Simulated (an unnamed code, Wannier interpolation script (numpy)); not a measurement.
# Strain and the Hall conductivities of LaBi, part 2 of 2

How sensitive is the Hall response of LaBi to the lattice?

unnamed code; PBEsol, plane waves, spinors with spin–orbit coupling; Wannier interpolation.

So far. Step 7 (Sums over the zone): The model follows the run's bands within 1.5 eV of the Fermi energy to 12 meV r.m.s. and 40 meV at worst, inside the 50 and 400 meV that were set as limits. Step 7 (Sums over the zone): On the meshes from coarse to fine the spin Hall component z:xy at 300 K reads -133, -144 and -139 (hbar/e) S/cm. The last step changes it by about 3 %.

The database entry behind the starting cell differs from later determinations by our own check (about 0.2 % short), so it need not match the best structure at ambient conditions.

## (8) SCF on spinors, the unnamed code

Level of this step: PBEsol plane-wave DFT on spinors with spin-orbit coupling, PAW potentials (unnamed code).

The cell is changed (volume strain +0.060, counted from the unstrained cell), and the chain is run anew.

The cell differs from the one that the last finished run ended in (a 4.599 → 4.733 Å, b 4.599 → 4.733 Å, α 59.0 → 60.0°, β 59.0 → 60.0°, γ 62.0 → 60.0°; other edges change by under 0.2 %).

input.yaml

```yaml
crystal:
  lattice:
    - [0.0, 3.34687909, 3.34687909]
    - [3.34687909, 0.0, 3.34687909]
    - [3.34687909, 3.34687909, 0.0]
  atoms:
    - { symbol: La, position: [0.0, 0.0, 0.0] }
    - { symbol: Bi, position: [0.5, 0.5, 0.5] }
kpoints:
  mp_grid: { grid: [6, 6, 6] }
  band_path:
    path:
      - [0.0, 0.0, 0.0]
      - [0.5, 0.0, 0.5]
      - [0.625, 0.25, 0.625]
      - [0.375, 0.375, 0.75]
      - [0.0, 0.0, 0.0]
      - [0.5, 0.5, 0.5]
    npoints: 15
scf:
  occupations: { method: fermi_dirac, width: 0.05 }
  n_extra_bands: 34
  max_iter: 120
hamiltonian:
  xc: pbesol
magnetization:
  noncollinear: true
  spin_orbit: true
output:
  write_bands: true
  eigenvalues: true
checkpoint:
  write: ck
```

Launch:

```console
$ dft run input.yaml --threads 2 --pin off --max-ram 5120MiB --backend cpu --events-out ev --progress --plain --runs-dir out
```

Numbers of over 12 decimals in the logs are rounded to 6 here.

The program printed:

```text
[...]
Crystal: 2 atoms, lattice volume = 74.981 Å³
Basis set: ecut = 420 eV, 1459 PW (Γ)
Bands: 60, of which v1, the nominal top of the filled ones, is band 26 counted from 1 (25 counted from 0)
Symmetry: 48 space group operations + 48 with time reversal
[...]
k-points: 16 of 216
Projection manifold: j_resolved (fully-relativistic pseudo-atomic orbitals)
[...]
k-point 0: bands = [... 22 lower, 9.9958, 9.9958, 9.9958, 9.9958, 10.5486, 10.5486, 10.5486, 10.5486, ... 30 higher]
  k-point 1: bands = [... 22 lower, 8.8853, 8.8853, 9.2820, 9.2820, 10.5502, 10.5502, 10.7678, 10.7678, ... 30 higher]
  k-point 2: bands = [... 22 lower, 7.8479, 7.8479, 8.4703, 8.4703, 10.7110, 10.7110, 10.9669, 10.9669, ... 30 higher]
  k-point 15: bands = [... 22 lower, 8.1429, 8.1429, 8.4347, 8.4347, 10.4168, 10.4168, 10.9676, 10.9676, ... 30 higher]
[key lines of the parts left out:]
SCF converged after 8 iterations
Magnetization: |M| = 0.0000 μB,  M = (+0.0000, +0.0000, +0.0000) μB
Free energy (F): -18451.461932 eV
Fermi energy:    9.560015 eV
```

The job ended after 25 s (2 threads of Arm Neoverse V2, shared host; peak memory 0.66 GiB; 50 s of CPU time).

Read from the output:

| Item | Value |
| --- | --- |
| Fermi energy | 9.560 eV |

The run, held to time reversal, converged; its Fermi energy lies at 9.56 eV on this program's zero.

## (9) Wannier functions

The Wannier step is made anew for this run.

Trial orbitals: La 6s, La 6p, La 5d, La 4f, Bi 6s and Bi 6p (40 spinor functions). The windows are counted from the Fermi energy of the run before: outer to 23.0 eV above it, frozen to 3.0 eV.

input.yaml, the sections that differ from step 8:

```yaml
kpoints:
  mp_grid: { grid: [6, 6, 6] }
checkpoint:
  read: ck
output:
  wannier:
    kmesh: [4, 4, 4]
    projections:
      - { species: La, l: s, shell: 6 }
      - { species: La, l: p, shell: 6 }
      - { species: La, l: d, shell: 5 }
      - { species: La, l: f, shell: 4 }
      - { species: Bi, l: s, shell: 6 }
      - { species: Bi, l: p, shell: 6 }
    seedname: w
    disentanglement: { window: [-0.99, 32.56], frozen_window: [-0.99, 12.56] }
# crystal, scf, hamiltonian, magnetization: as in step 8
```

The program printed:

```text
[...]
Crystal: 2 atoms, lattice volume = 74.981 Å³
Basis set: ecut = 420 eV, 1459 PW (Γ)
Bands: 60, of which v1, the nominal top of the filled ones, is band 26 counted from 1 (25 counted from 0)
Symmetry: 48 space group operations + 48 with time reversal
[...]
k-points: 16 of 216
Projection manifold: j_resolved (fully-relativistic pseudo-atomic orbitals)
[...]
k-point 0: bands = [... 22 lower, 9.9958, 9.9958, 9.9958, 9.9958, 10.5486, 10.5486, 10.5486, 10.5486, ... 30 higher]
  k-point 1: bands = [... 22 lower, 8.8853, 8.8853, 9.2820, 9.2820, 10.5502, 10.5502, 10.7678, 10.7678, ... 30 higher]
  k-point 2: bands = [... 22 lower, 7.8479, 7.8479, 8.4703, 8.4703, 10.7110, 10.7110, 10.9669, 10.9669, ... 30 higher]
  k-point 15: bands = [... 22 lower, 8.1429, 8.1429, 8.4347, 8.4347, 10.4168, 10.4168, 10.9676, 10.9676, ... 30 higher]
[key lines of the parts left out:]
SCF converged after 3 iterations
Magnetization: |M| = 0.0000 μB,  M = (+0.0000, +0.0000, +0.0000) μB
Free energy (F): -18451.461932 eV
Fermi energy:    9.560002 eV
```

Elapsed: 55 s, on 2 threads; peak memory 1.1 GiB; 1.8 min of CPU time.

The run warns that some states missed the solver's threshold; the test on the path below shows whether that reached the model.

The run wrote the overlaps, projections and energies for the next step.

## (10) Sums over the zone

The script again builds its own model from the overlaps and sums it.

berry.in

```
seed = w
model = projections
fermi_energy = 9.56001
temperature = 300
threads = 2
electrons = 8
meshes = 20 20 20  44 44 44  64 64 64
reduce_mesh = true
outer_window = -0.99 32.08
frozen_window = -0.99 12.56
subspace_iterations = 15
spread_steps = 150
start = atomic
l_leaves_out = 2  # p shells of the metals
broadening = 0.1
bands_file = bands.tsv
path = 0 0 0  0.5 0 0.5  0.625 0.25 0.625  0.375 0.375 0.75  0 0 0  0.5 0.5 0.5
check_window = 1.5
```

Launch:

```console
$ python berry.py berry.in
```

The program printed:

```text
Wannier interpolation of Berry-phase quantities

 bands 94, functions 40, k-points 64 (4 4 4), neighbours 8
 states in the outer window: 66 to 74; frozen: 26 to 34
 subspace: Omega_I = 46.5763 A^2 after 15 iterations; least singular value of the projections 1.23e-01; spread descent 23 steps; share on the trial orbitals 0.9871
 total spread 79.3249 A^2
   n      centre (A)                     spread (A^2)
   1    0.0000    0.0000    0.0000     3.6172
   2    0.0000    0.0000    0.0000     3.6172
   3    0.0000    0.0000    0.0000     4.0292
   4    0.0000    0.0000    0.0000     4.0292
   5    0.0000    0.0000    0.0000     4.0293
   6    0.0000    0.0000    0.0000     4.0293
[...]
sums are averaged over 96 operations of the point group (48 with time reversal)
 Fermi level of the model for 8 electrons at 300 K: 9.6142 eV (+54 meV from the typed one)

 bands on the path within 1.5 eV of the Fermi level: miss against the run's own, r.m.s. 9.3 meV, largest 44 meV (1474 levels)
 model ready after 10 s

 anomalous Hall conductivity at the Fermi level (S/cm)
   mesh            T = 0: yz          zx          xy    |  T: yz          zx          xy       seconds   points summed
   20   20   20          0.0         0.0         0.0  |         0.0         0.0         0.0      13.1      8000
   44   44   44          0.0         0.0         0.0  |         0.0         0.0         0.0       6.2      3584
   64   64   64          0.0         0.0         0.0  |         0.0         0.0         0.0      15.8      9280
 mesh 20 20 20: spin Hall z:xy x:yz y:zx    -183.9    -183.9    -183.9; orbital     340.4     340.4     340.4; Nernst   0.000   0.000   0.000
 mesh 44 44 44: spin Hall z:xy x:yz y:zx    -181.6    -181.6    -181.6; orbital     339.4     339.4     339.4; Nernst   0.000   0.000   0.000
 mesh 64 64 64: spin Hall z:xy x:yz y:zx    -183.0    -183.0    -183.0; orbital     339.9     339.9     339.9; Nernst   0.000   0.000   0.000
 largest part removed by the averaging on the shifted mesh 20 20 20 (noise of model and mesh): ahc 0, shc 1, ohc 3

 at the Fermi level, T = 300 K: states below 8.000, density of states 0.498 /eV a cell
[...]
plasma energies xx yy zz (eV):    1.680    1.680    1.680
[...]
spin Hall conductivity ((hbar/e) S/cm); rows current, columns field
   x         0.0        0.0        0.0
             0.0        0.0     -183.0
             0.0      183.0        0.0
   y         0.0        0.0      183.0
             0.0        0.0        0.0
          -183.0        0.0        0.0
   z         0.0     -183.0        0.0
           183.0        0.0        0.0
             0.0        0.0        0.0
 orbital (atom-centred) Hall conductivity ((hbar/e) S/cm); rows current, columns field
   x         0.0        0.0        0.0
             0.0        0.0      339.9
             0.0     -339.9        0.0
   y         0.0        0.0     -339.9
             0.0        0.0        0.0
           339.9        0.0        0.0
   z         0.0      339.9        0.0
          -339.9        0.0        0.0
             0.0        0.0        0.0
[...]
done after 45 s
```

Wall time 45 s (2 threads); peak memory 0.44 GiB; 82 s of CPU time.

Counting electrons on the dense mesh moves the Fermi energy by +54 meV from the typed one; the mesh and smearing of the self-consistent run and the miss of the model all enter. All sums of the script use the moved value.

The model follows the run's bands within 1.5 eV of the Fermi energy to 9.3 meV r.m.s. and 44 meV at worst, inside the 50 and 400 meV that were set as limits.

On the meshes from coarse to fine the spin Hall component z:xy at 300 K reads -184, -182 and -183 (hbar/e) S/cm. The last step changes it by under 1 %, so at the Fermi energy the sum has settled for this model.

## (11) Trends

```csv
run,spin Hall conductivity ((hbar/e) S/cm),"miss along the path near the Fermi energy, r.m.s. (eV)",core-minutes
unstrained,-272,0.0109,2.7
axial strain -0.040,-139,0.0123,3.9
volume strain +0.060,-183,0.00932,4.2
```

The runs together, line z:xy. Spin Hall conductivity, z:xy against shift of the Fermi energy, zero at the neutral filling; values in (hbar/e) S/cm:

```csv
shift of the Fermi energy (eV),unstrained,axial strain -0.040,volume strain +0.060
-1.50,657,678,587
-1.35,669,634,702
-1.20,530,485,570
-1.05,377,331,425
-0.95,275,238,329
-0.80,141,114,201
-0.65,4.2,-9.5,78.4
-0.50,-171,-159,-52.8
-0.35,-331,-222,-225
-0.20,-420,-206,-323
-0.05,-334,-151,-232
0.00,-272,-139,-183
0.05,-220,-126,-151
0.20,-154,-124,-119
0.35,-144,-132,-131
0.50,-149,-122,-135
0.65,-144,-122,-138
0.80,-150,-138,-156
0.95,-187,-226,-215
1.05,-230,-218,-283
1.20,-306,-259,-452
1.35,-522,-507,-840
1.50,-826,-865,-1349
```

The three components z:xy, x:yz and y:zx, in (ħ/e) S/cm:

```csv
run,z:xy,x:yz,y:zx
unstrained,-272,-272,-272
axial strain -0.040,-139,-449,-432
volume strain +0.060,-183,-183,-183
```

## (12) Summary of results

```
spin Hall conductivity z:xy, unstrained           : -272 (hbar/e) S/cm
spin Hall conductivity z:xy, axial strain -0.040  : -139 (hbar/e) S/cm
spin Hall conductivity z:xy, volume strain +0.060 : -183 (hbar/e) S/cm
```

What this shows: The component that moves most, x:yz, spans -449 to -183 (ħ/e) S/cm over the 3 runs whose values stand, and z:xy spans -272 to -139. Atoms moved with the cell and were not relaxed. The key l_leaves_out is set in some of the runs alone, so the orbital Hall values in their logs rest on different operators. Some of the Wannier steps also ran the program's own minimisation, which adds to their cost and isn't used in the sums. Axial strain changes the main axis by the stated share at fixed volume. Only the intrinsic part is computed; wherever there are carriers, scattering adds side-jump and skew parts of either sign.

[Logs and program files are shortened in this print: banners, set-up blocks, solver, clock and traceback lines can be left out without a mark of their own.]

[Logs are printed without paths, hosts, clocks, repeated set-up lines and the standing remarks that a program may print on its own settings, such as how far it seeks lower states.]

[Hosts, paths, dates, database ids (printed as entryN), source tags and the programs' standing remarks are cut or masked in the printed files.]

[Where a cell is said to come from a database of computed structures, the database is the Materials Project.]

[Lattice constants of own cells that a recipe calls measured were typed without a cited source.]
